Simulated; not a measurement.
# How fast states decay through H4BrN, part 2 of 2

Aim: the decay constants that govern tunnelling through H4BrN.

PBE DFT, plane waves, PAW files (the session's first sound run).

So far, decay constant at the filling level, zone centre (Å⁻¹): step 3 (complex bands) 0.296.

**5. Band edges under strain, strain -0.02**

This step: PBE DFT, plane waves, PAW files.

The edges again under strain -0.02, with the ions at fixed fractions.

Contents of input.yaml:

```yaml
crystal:
  lattice:
    - [3.9200938448, 0.0, 0.0]
    - [0.0, 3.9200938448, 0.0]
    - [0.0, 0.0, 4.00009576]
  atoms:
    - { symbol: H, position: [0.85079037, 0.85079037, 0.85079037] }
    - { symbol: H, position: [0.85079037, 0.14920963, 0.14920963] }
    - { symbol: H, position: [0.14920963, 0.85079037, 0.14920963] }
    - { symbol: H, position: [0.14920963, 0.14920963, 0.85079037] }
    - { symbol: Br, position: [0.5, 0.5, 0.5] }
    - { symbol: "N", position: [0.0, 0.0, 0.0] }
kpoints:
  mp_grid: { grid: [6, 6, 6] }
  band_path: { path: [VBM, CBM], npoints: 30 }
scf:
  occupations: { method: fixed }
hamiltonian:
  xc: pbe
output:
  eigenvalues: true
```

Command:

```
dft run input.yaml --threads 2 --pin off --max-ram 4096MiB --backend cpu --events-out ev --progress --plain --runs-dir out
```

Numbers of over 12 decimals in the logs are rounded to 6 here.

Output:

```text
[...]
Crystal: 6 atoms, lattice volume = 61.470 Å³
Basis set: ecut = 420 eV, 1221 PW (Γ)
Bands: 14, of which v1, the nominal top of the filled ones, is band 8 counted from 1 (7 counted from 0)
Symmetry: 8 space group operations
[...]
k-points: 40 of 216 (time reversal used)
[...]
SCF iter   1: F=—  HF=-3233.788485 eV  |F-HF|=—  |Δ(HF+E_count)|=         —  Δρ=7.92e-4  dr2=2.83e-4  ethr=1.77e-3  ⟨swp⟩=5.6  Hψ=2718  notcnv=0  defer=154
[...]
SCF iter   6: F=-3233.786458 eV  HF=-3233.786458 eV  |F-HF|=2.21e-10  |Δ(HF+E_count)|=   5.77e-9  Δρ=1.13e-6  dr2=3.30e-10  ethr=1.37e-10  ⟨swp⟩=7.5  Hψ=3011  notcnv=0
SCF 1 converged in 6 iterations: F = -3233.786458 eV  dr2 = 3.30e-10
[...]
NSCF: frozen V_eff on 40 k-points
[...]
SCF converged after 6 iterations
Free energy (F): -3233.786458 eV
[...]
Internal energy: -3233.786458 eV  (E = F + TS)
E sigma→0 (E₀):  -3233.786458 eV
Fermi energy:    1.493413 eV
[...]
--- Band table (eV; the first three rows and the last of 40) ---
  k-point 0: bands = [... 4 lower, -6.1865, 1.3080, 1.4194, 1.4194, 5.8618, 8.3265, 8.4779, 11.2983, ... 2 higher]
  k-point 1: bands = [... 4 lower, -6.1662, 0.7420, 1.3811, 1.3811, 6.5289, 8.7302, 8.9650, 11.2215, ... 2 higher]
  k-point 2: bands = [... 4 lower, -6.1246, -0.1248, 1.3021, 1.3021, 7.7854, 9.4799, 10.0486, 11.1694, ... 2 higher]
  k-point 39: bands = [... 4 lower, -6.4454, -0.1005, -0.1005, -0.0404, 9.3822, 9.4895, 9.4895, 11.8943, ... 2 higher]
```

Run time: 16 s. Hardware: 2 threads of AMD EPYC 7R43, shared host; peak memory 0.37 GiB.

Numbers from this step:

- free energy: -3233.7865 eV
- Fermi energy: 1.493 eV
- gap on the k-mesh: 4.368 eV
- gap on path: 4.368 eV, by band count; negative where bands overlap
- direct gap on path: 4.442 eV
- edge places on path: 0, 1.122 1/A along the path

The electronic bands at the labelled points (eV, zero at the Fermi level (highest filled level under fixed occupations); v1 is the highest filled band, c1 the lowest empty one):

```csv
point,v4,v3,v2,v1,c1,c2,c3
VBM,-7.49,-1.17,-1.09,0.00,5.70,6.65,8.15
halfway,-7.57,-1.23,-0.72,-0.12,6.18,7.79,8.92
CBM,-7.68,-0.19,-0.07,-0.07,4.37,6.83,6.98
```

The electronic bands as a text plot (rows in eV, shown from -8.0 to 7.0 only; labels by their first letter):

```
    6.7 |++++++++++++++++                                 +++++++
    6.0 |   ++++++++++++++++++++++++++++++++
    5.4 |+++                                +++++++
    4.8 |                                          +++++++++
    4.2 |                                                   +++++
    3.6 |
    2.9 |
    2.3 |
    1.7 |
    1.1 |
    0.4 |
   -0.2 |********************************************************
   -0.8 |********************************************
   -1.4 |*******************************
   -2.1 |
   -2.7 |
   -3.3 |
   -3.9 |
   -4.6 |
   -5.2 |
   -5.8 |
   -6.4 |
   -7.1 |
   -7.7 |********************************************************
         V                                                      C
```

The searched edges give 4.37 eV, as on the mesh.

**6. Complex bands under strain, strain -0.02**

This step: PBE DFT, plane waves, PAW files; complex bands by layer matching along the plane's normal.

The complex bands of the strained cell.

input.yaml: that of step 5 with these lines changed.

```diff
@@ -14,3 +14,2 @@
   mp_grid: { grid: [6, 6, 6] }
-  band_path: { path: [VBM, CBM], npoints: 30 }
 scf:
@@ -21 +20,6 @@
   eigenvalues: true
+  transmission:
+    leads: [[0, 0]]
+    kpoints: [[0.0, 0.0], [0.0, -0.5]]
+    e_range: [-1.0, 5.37]
+    de: 0.13
```

Output:

```text
[...]
Crystal: 6 atoms, lattice volume = 61.470 Å³
Basis set: ecut = 420 eV, 1221 PW (Γ)
Bands: 14, of which v1, the nominal top of the filled ones, is band 8 counted from 1 (7 counted from 0)
Symmetry: 8 space group operations
[...]
k-points: 40 of 216 (time reversal used)
[...]
SCF iter   1: F=—  HF=-3233.788485 eV  |F-HF|=—  |Δ(HF+E_count)|=         —  Δρ=7.92e-4  dr2=2.83e-4  ethr=1.77e-3  ⟨swp⟩=5.6  Hψ=2718  notcnv=0  defer=154
[...]
SCF iter   6: F=-3233.786458 eV  HF=-3233.786458 eV  |F-HF|=2.21e-10  |Δ(HF+E_count)|=   5.77e-9  Δρ=1.13e-6  dr2=3.30e-10  ethr=1.37e-10  ⟨swp⟩=7.5  Hψ=3011  notcnv=0
SCF 1 converged in 6 iterations: F = -3233.786458 eV  dr2 = 3.30e-10
[...]
transmission: 6 of 12 steps passed
transmission: 12 of 12 steps passed
SCF converged after 6 iterations
Free energy (F): -3233.786458 eV
[...]
Internal energy: -3233.786458 eV  (E = F + TS)
E sigma→0 (E₀):  -3233.786458 eV
Fermi energy:    1.493413 eV
[...]
--- Band table (eV; the first three rows and the last of 40) ---
  k-point 0: bands = [... 4 lower, -6.1865, 1.3080, 1.4194, 1.4194, 5.8618, 8.3265, 8.4779, 11.2983, ... 2 higher]
  k-point 1: bands = [... 4 lower, -6.1662, 0.7420, 1.3811, 1.3811, 6.5289, 8.7302, 8.9650, 11.2215, ... 2 higher]
  k-point 2: bands = [... 4 lower, -6.1246, -0.1248, 1.3021, 1.3021, 7.7854, 9.4799, 10.0486, 11.1694, ... 2 higher]
  k-point 39: bands = [... 4 lower, -6.4454, -0.1005, -0.1005, -0.0404, 9.3822, 9.4895, 9.4895, 11.8943, ... 2 higher]
--- Transmission ---
  basis      : 137 plane waves across, 6 finite elements along
  points     : 2, as listed
[...]
crystal 0  : H4N1Br1, at the sites [0, 0], period 4.0001 Å: whole cells are its period
[...]
channels       : 0.000000e0 a spin
[...]
slowest decay  : 0.3022 /Å at (0.0000, 0.0000)
```

Elapsed: 26 s, on 2 threads; peak memory 0.4 GiB; 25 s of CPU time.

Numbers from this step:

```
level to which the leads are filled                       : 2.184 eV from the Fermi level
decay constant at the filling level, zone centre          : 0.3022 Å⁻¹
decay constant at the filling level, slowest listed point : 0.3022 Å⁻¹
```

K parallel (0, 0); values up to 1.5 1/Å, a degenerate pair printed once or twice; energies at which all values exceed this have no row. Table of Im kz of the slowest decaying states by energy, zero at the highest filled level on the SCF mesh:

```csv
energy (eV),decay 1 (Å⁻¹),decay 2 (Å⁻¹),decay 3 (Å⁻¹),decay 4 (Å⁻¹)
-1.00,0.727,0.727,0.844,1.43
-0.74,0.644,0.836,1.40,1.44
-0.35,0.380,0.822,1.35,1.40
-0.09,0.0946,0.812,1.30,1.38
0.04,0.142,0.398,0.806,1.28
0.30,0.198,0.646,0.646,0.795
0.56,0.235,0.783,0.799,0.799
0.95,0.270,0.763,1.02,1.27
1.21,0.284,0.749,1.03,1.25
1.60,0.298,0.726,1.04,1.20
1.86,0.302,0.709,1.04,1.17
2.12,0.302,0.692,1.04,1.14
2.51,0.296,0.664,1.03,1.10
2.77,0.287,0.644,1.03,1.06
3.16,0.267,0.611,1.01,1.02
3.42,0.246,0.588,0.979,1.01
3.81,0.200,0.551,0.924,0.994
4.07,0.152,0.525,0.886,0.983
4.46,0.483,0.825,0.965,1.38
4.72,0.454,0.781,0.951,1.35
5.11,0.408,0.711,0.929,1.31
5.37,0.375,0.660,0.912,1.28
```

K parallel (0, -0.5); values up to 1.5 1/Å, a degenerate pair printed once or twice; energies at which all values exceed this have no row. The Im kz of the slowest decaying states by energy, zero at the highest filled level on the SCF mesh:

```csv
energy (eV),decay 1 (Å⁻¹),decay 2 (Å⁻¹),decay 3 (Å⁻¹),decay 4 (Å⁻¹)
-1.00,0.205,0.757,1.00,1.10
-0.74,0.305,0.655,1.01,1.09
-0.48,0.363,0.508,1.00,1.08
-0.22,0.153,0.168,0.396,1.00
0.04,0.237,0.280,0.382,0.995
0.30,0.342,0.462,0.989,1.03
0.56,0.383,0.524,0.981,1.02
0.82,0.412,0.562,0.972,1.00
1.08,0.434,0.587,0.961,0.990
1.34,0.450,0.566,0.641,0.949
1.60,0.462,0.557,0.671,0.936
1.86,0.471,0.551,0.690,0.922
2.12,0.477,0.543,0.702,0.907
2.25,0.479,0.539,0.706,0.898
2.51,0.482,0.529,0.711,0.881
2.77,0.483,0.517,0.712,0.862
3.03,0.482,0.502,0.711,0.842
3.29,0.479,0.486,0.707,0.821
3.55,0.466,0.475,0.701,0.797
3.81,0.444,0.470,0.693,0.772
4.07,0.419,0.463,0.683,0.745
4.33,0.389,0.454,0.671,0.715
4.59,0.355,0.445,0.657,0.683
4.85,0.315,0.433,0.641,0.647
5.11,0.266,0.421,0.608,0.624
5.37,0.202,0.406,0.563,0.604
```

At the listed wavevectors the last open channel is at -0.09 eV and the next at +4.46 eV on the grid. At +2.12 eV, the grid energy nearest the filling level (the middle of the gap on the SCF mesh), the slowest state at the listed wavevectors decays with κ = 0.302 Å⁻¹, its amplitude falling by e over 3.3 Å; the first such run, plane (001), gave 0.296 Å⁻¹ over as many of its listed wavevectors.

**7. Band edges under strain, strain 0.02**

This step: PBE DFT, plane waves, PAW files.

The edges again under strain +0.02, with the ions at fixed fractions.

input.yaml: that of step 6 with these lines changed.

```diff
@@ -2,4 +2,4 @@
   lattice:
-    - [3.9200938448, 0.0, 0.0]
-    - [0.0, 3.9200938448, 0.0]
+    - [4.0800976752, 0.0, 0.0]
+    - [0.0, 4.0800976752, 0.0]
     - [0.0, 0.0, 4.00009576]
@@ -14,2 +14,3 @@
   mp_grid: { grid: [6, 6, 6] }
+  band_path: { path: [VBM, CBM], npoints: 30 }
 scf:
@@ -20,6 +21 @@
   eigenvalues: true
-  transmission:
-    leads: [[0, 0]]
-    kpoints: [[0.0, 0.0], [0.0, -0.5]]
-    e_range: [-1.0, 5.37]
-    de: 0.13
```

Output:

```text
[...]
Crystal: 6 atoms, lattice volume = 66.590 Å³
Basis set: ecut = 420 eV, 1341 PW (Γ)
Bands: 14, of which v1, the nominal top of the filled ones, is band 8 counted from 1 (7 counted from 0)
Symmetry: 8 space group operations
[...]
k-points: 40 of 216 (time reversal used)
[...]
SCF iter   1: F=—  HF=-3233.859663 eV  |F-HF|=—  |Δ(HF+E_count)|=         —  Δρ=6.71e-4  dr2=1.53e-4  ethr=1.77e-3  ⟨swp⟩=5.2  Hψ=2639  notcnv=0  defer=153
[...]
SCF iter   6: F=-3233.858363 eV  HF=-3233.858363 eV  |F-HF|=2.38e-9  |Δ(HF+E_count)|=   5.18e-8  Δρ=2.98e-6  dr2=5.22e-9  ethr=2.82e-10  ⟨swp⟩=7.5  Hψ=2986  notcnv=0
SCF 1 converged in 6 iterations: F = -3233.858363 eV  dr2 = 5.22e-9
[...]
SCF converged after 6 iterations
Free energy (F): -3233.858363 eV
[...]
Internal energy: -3233.858363 eV  (E = F + TS)
E sigma→0 (E₀):  -3233.858363 eV
Fermi energy:    0.925570 eV
[...]
--- Band table (eV; the first three rows and the last of 40) ---
  k-point 0: bands = [... 4 lower, -6.4794, 0.7594, 0.7594, 0.8610, 4.8994, 7.8036, 7.9510, 10.1691, ... 2 higher]
  k-point 1: bands = [... 4 lower, -6.5117, 0.2964, 0.7351, 0.7351, 5.5482, 8.0569, 8.5569, 10.2637, ... 2 higher]
  k-point 2: bands = [... 4 lower, -6.5636, -0.5549, 0.6838, 0.6838, 6.8093, 8.8118, 9.2293, 10.1081, ... 2 higher]
  k-point 39: bands = [... 4 lower, -6.7263, -0.5078, -0.4541, -0.4541, 8.6214, 8.6214, 8.7058, 10.6072, ... 2 higher]
```

Run time: 15 s. Hardware: 2 threads; peak memory 0.37 GiB.

Numbers from this step:

```
free energy         : -3233.8584 eV
Fermi energy        : 0.9256 eV
gap on the k-mesh   : 3.974 eV
gap on path         : 3.974 eV, by band count; negative where bands overlap
direct gap on path  : 4.038 eV
edge places on path : 0, 1.089 1/A along the path
```

Electronic bands along the path, in eV, zero at the Fermi level (highest filled level under fixed occupations); v1 is the highest filled band, c1 the lowest empty one:

```csv
point,v4,v3,v2,v1,c1,c2,c3
VBM,-7.25,-1.04,-1.04,0.00,5.50,6.43,8.01
halfway,-7.33,-1.13,-0.67,-0.10,5.76,7.63,8.65
CBM,-7.41,-0.17,-0.17,-0.06,3.97,6.88,7.03
```

The electronic bands as a text plot (rows in eV, shown from -7.9 to 7.0 only; labels by their first letter):

```
    6.7 |++++++++++++++++++++                             +++++++
    6.1 |          +++++++++++++++++
    5.5 |++++++++++                 +++++++++
    4.8 |                                    ++++++++
    4.2 |                                            ++++++++++++
    3.6 |
    3.0 |
    2.4 |
    1.7 |
    1.1 |
    0.5 |
   -0.1 |********************************************************
   -0.8 |**********************************************
   -1.4 |     **************************
   -2.0 |
   -2.6 |
   -3.2 |
   -3.9 |
   -4.5 |
   -5.1 |
   -5.7 |
   -6.4 |
   -7.0 |******************
   -7.6 |********************************************************
         V                                                      C
```

The searched edges give 3.97 eV, as on the mesh.

**8. Complex bands under strain, strain 0.02**

This step: PBE DFT, plane waves, PAW files; complex bands by layer matching along the plane's normal.

The complex bands of the strained cell.

input.yaml: that of step 7 with these lines changed.

```diff
@@ -14,3 +14,2 @@
   mp_grid: { grid: [6, 6, 6] }
-  band_path: { path: [VBM, CBM], npoints: 30 }
 scf:
@@ -21 +20,6 @@
   eigenvalues: true
+  transmission:
+    leads: [[0, 0]]
+    kpoints: [[0.0, 0.0], [-0.5, -0.5]]
+    e_range: [-1.0, 4.97]
+    de: 0.12
```

Output:

```text
[...]
Crystal: 6 atoms, lattice volume = 66.590 Å³
Basis set: ecut = 420 eV, 1341 PW (Γ)
Bands: 14, of which v1, the nominal top of the filled ones, is band 8 counted from 1 (7 counted from 0)
Symmetry: 8 space group operations
[...]
k-points: 40 of 216 (time reversal used)
[...]
SCF iter   1: F=—  HF=-3233.859663 eV  |F-HF|=—  |Δ(HF+E_count)|=         —  Δρ=6.71e-4  dr2=1.53e-4  ethr=1.77e-3  ⟨swp⟩=5.2  Hψ=2639  notcnv=0  defer=153
[...]
SCF iter   6: F=-3233.858363 eV  HF=-3233.858363 eV  |F-HF|=2.38e-9  |Δ(HF+E_count)|=   5.18e-8  Δρ=2.98e-6  dr2=5.22e-9  ethr=2.82e-10  ⟨swp⟩=7.5  Hψ=2986  notcnv=0
SCF 1 converged in 6 iterations: F = -3233.858363 eV  dr2 = 5.22e-9
[...]
transmission: 6 of 12 steps passed
transmission: 12 of 12 steps passed
SCF converged after 6 iterations
Free energy (F): -3233.858363 eV
[...]
Internal energy: -3233.858363 eV  (E = F + TS)
E sigma→0 (E₀):  -3233.858363 eV
Fermi energy:    0.925570 eV
[...]
--- Band table (eV; the first three rows and the last of 40) ---
  k-point 0: bands = [... 4 lower, -6.4794, 0.7594, 0.7594, 0.8610, 4.8994, 7.8036, 7.9510, 10.1691, ... 2 higher]
  k-point 1: bands = [... 4 lower, -6.5117, 0.2964, 0.7351, 0.7351, 5.5482, 8.0569, 8.5569, 10.2637, ... 2 higher]
  k-point 2: bands = [... 4 lower, -6.5636, -0.5549, 0.6838, 0.6838, 6.8093, 8.8118, 9.2293, 10.1081, ... 2 higher]
  k-point 39: bands = [... 4 lower, -6.7263, -0.5078, -0.4541, -0.4541, 8.6214, 8.6214, 8.7058, 10.6072, ... 2 higher]
--- Transmission ---
  basis      : 145 plane waves across, 6 finite elements along
  points     : 2, as listed
[...]
crystal 0  : H4N1Br1, at the sites [0, 0], period 4.0001 Å: whole cells are its period
[...]
channels       : 0.000000e0 a spin
[...]
slowest decay  : 0.2893 /Å at (0.0000, 0.0000)
```

Elapsed: 27 s, on 2 threads; peak memory 0.42 GiB; 30 s of CPU time.

This step gave:

```yaml
level_to_which_the_leads_are_filled: 1.987 eV from the Fermi level
decay_constant_at_the_filling_level_zone_centre: 0.2893 Å⁻¹
decay_constant_at_the_filling_level_slowest_listed_point: 0.2893 Å⁻¹
```

K parallel (0, 0); values up to 1.5 1/Å, a degenerate pair printed once or twice; energies at which all values exceed this have no row. Table of Im kz of the slowest decaying states by energy, zero at the highest filled level on the SCF mesh:

```csv
energy (eV),decay 1 (Å⁻¹),decay 2 (Å⁻¹),decay 3 (Å⁻¹),decay 4 (Å⁻¹)
-1.00,0.772,0.819,1.31,1.45
-0.76,0.698,0.812,1.27,1.43
-0.40,0.459,0.800,1.20,1.40
-0.16,0.128,0.791,1.14,1.37
-0.04,0.0485,0.515,0.787,1.10
0.20,0.152,0.777,0.905,1.34
0.44,0.200,0.766,0.949,1.31
0.80,0.244,0.749,0.984,1.28
1.04,0.263,0.736,0.997,1.25
1.40,0.281,0.716,1.01,1.21
1.64,0.287,0.702,1.01,1.19
1.88,0.289,0.687,1.01,1.16
2.24,0.286,0.662,1.01,1.12
2.48,0.279,0.645,1.00,1.09
2.84,0.261,0.617,0.995,1.04
3.08,0.242,0.598,0.988,1.01
3.44,0.199,0.568,0.961,0.975
3.68,0.153,0.547,0.927,0.965
4.04,0.514,0.873,0.949,1.36
4.28,0.492,0.836,0.937,1.34
4.64,0.458,0.776,0.917,1.30
4.88,0.435,0.733,0.903,1.27
```

K parallel (-0.5, -0.5); values up to 1.5 1/Å, a degenerate pair printed once or twice; energies at which all values exceed this have no row. Im kz of the slowest decaying states against energy, zero at the highest filled level on the SCF mesh:

```csv
energy (eV),decay 1 (Å⁻¹),decay 2 (Å⁻¹),decay 3 (Å⁻¹),decay 4 (Å⁻¹)
-1.00,0.162,0.162,0.769,1.47
-0.76,0.412,0.763,1.44,-
-0.40,0.575,0.752,1.39,-
-0.16,0.649,0.649,0.744,1.35
-0.04,0.681,0.740,1.34,-
0.20,0.156,0.731,0.739,1.30
0.44,0.222,0.721,0.793,0.793
0.80,0.282,0.704,0.878,1.18
1.04,0.309,0.692,0.959,1.09
1.40,0.338,0.672,1.02,-
1.64,0.352,0.658,1.02,-
1.88,0.363,0.642,1.01,-
2.24,0.374,0.616,0.999,-
2.48,0.379,0.597,0.990,-
2.84,0.382,0.566,0.974,-
3.08,0.382,0.543,0.963,-
3.44,0.380,0.503,0.943,-
3.68,0.377,0.473,0.929,-
4.04,0.378,0.415,0.905,-
4.28,0.374,0.888,-,-
4.64,0.333,0.861,-,-
4.88,0.300,0.841,-,-
```

At the listed wavevectors the last open channel is at -0.04 eV and the next at +4.04 eV on the grid. At +2.00 eV, the grid energy nearest the filling level (the middle of the gap on the SCF mesh), the slowest state at the listed wavevectors decays with κ = 0.289 Å⁻¹, its amplitude falling by e over 3.5 Å; the first such run, plane (001), gave 0.296 Å⁻¹ over as many of its listed wavevectors.

**9. A repeat with changed settings**

This step: PBE DFT, plane waves, PAW files; complex bands by layer matching along the plane's normal; changed: output.transmission.temperature = 0, scf.max_iter = 100.

This run repeats an earlier one, its twin (the complex run, plane (001)), with two settings changed (scf.max_iter, output.transmission.temperature; files written aside). The setting was drawn as a possible misstep, on purpose. Where the input is shown as a difference, that is against the step before, not the twin.

input.yaml: that of step 8 with these lines changed.

```diff
@@ -2,4 +2,4 @@
   lattice:
-    - [4.0800976752, 0.0, 0.0]
-    - [0.0, 4.0800976752, 0.0]
+    - [4.00009576, 0.0, 0.0]
+    - [0.0, 4.00009576, 0.0]
     - [0.0, 0.0, 4.00009576]
@@ -16,2 +16,3 @@
   occupations: { method: fixed }
+  max_iter: 100
 hamiltonian:
@@ -22,4 +23,5 @@
     leads: [[0, 0]]
-    kpoints: [[0.0, 0.0], [-0.5, -0.5]]
-    e_range: [-1.0, 4.97]
+    kpoints: [[0.0, 0.0], [0.0, -0.5], [-0.5, -0.5]]
+    e_range: [-1.0, 5.21]
     de: 0.12
+    temperature: 0
```

Output:

```text
Error: invalid value for `output.transmission.temperature`: must be finite and ≥ 1.2; got 0 K
```

The job ended after 0.11 s (2 threads; peak memory 0.09 GiB).

The input was rejected at the start.

The program's message: “Error: invalid value for `output.transmission.temperature`: must be finite and ≥ 1.2; got 0 K”

The change that led to it: output.transmission.temperature = 0.

**10. Outcome**

| Item | Value |
| --- | --- |
| band gap | 4.21 eV |
| least decay constant at mid-gap, normal to (001) | 0.296 Å⁻¹ |
| least decay constant on a mesh, normal to (001) | 0.296 Å⁻¹ |
| least decay constant, strain -0.02 | 0.302 Å⁻¹ |
| least decay constant, strain +0.02 | 0.289 Å⁻¹ |

What this shows: With PBE, the slowest decay at the wavevectors tried is κ = 0.296 Å⁻¹, normal to (001). Through such a film the transmission near mid-gap falls as exp(−2κd), a factor of ten every 3.9 Å. A free electron under a barrier of half the gap would need a mass of 0.16 mₑ to decay at this rate. A semilocal functional narrows gaps, so real decay constants are likely larger.

[Logs are printed without paths, hosts, clocks, repeated set-up lines and the standing remarks that a program may print on its own settings, such as how far it seeks lower states.]

[Hosts, paths, dates, database ids (printed as entryN), source tags and the programs' standing remarks are cut or masked in the printed files.]
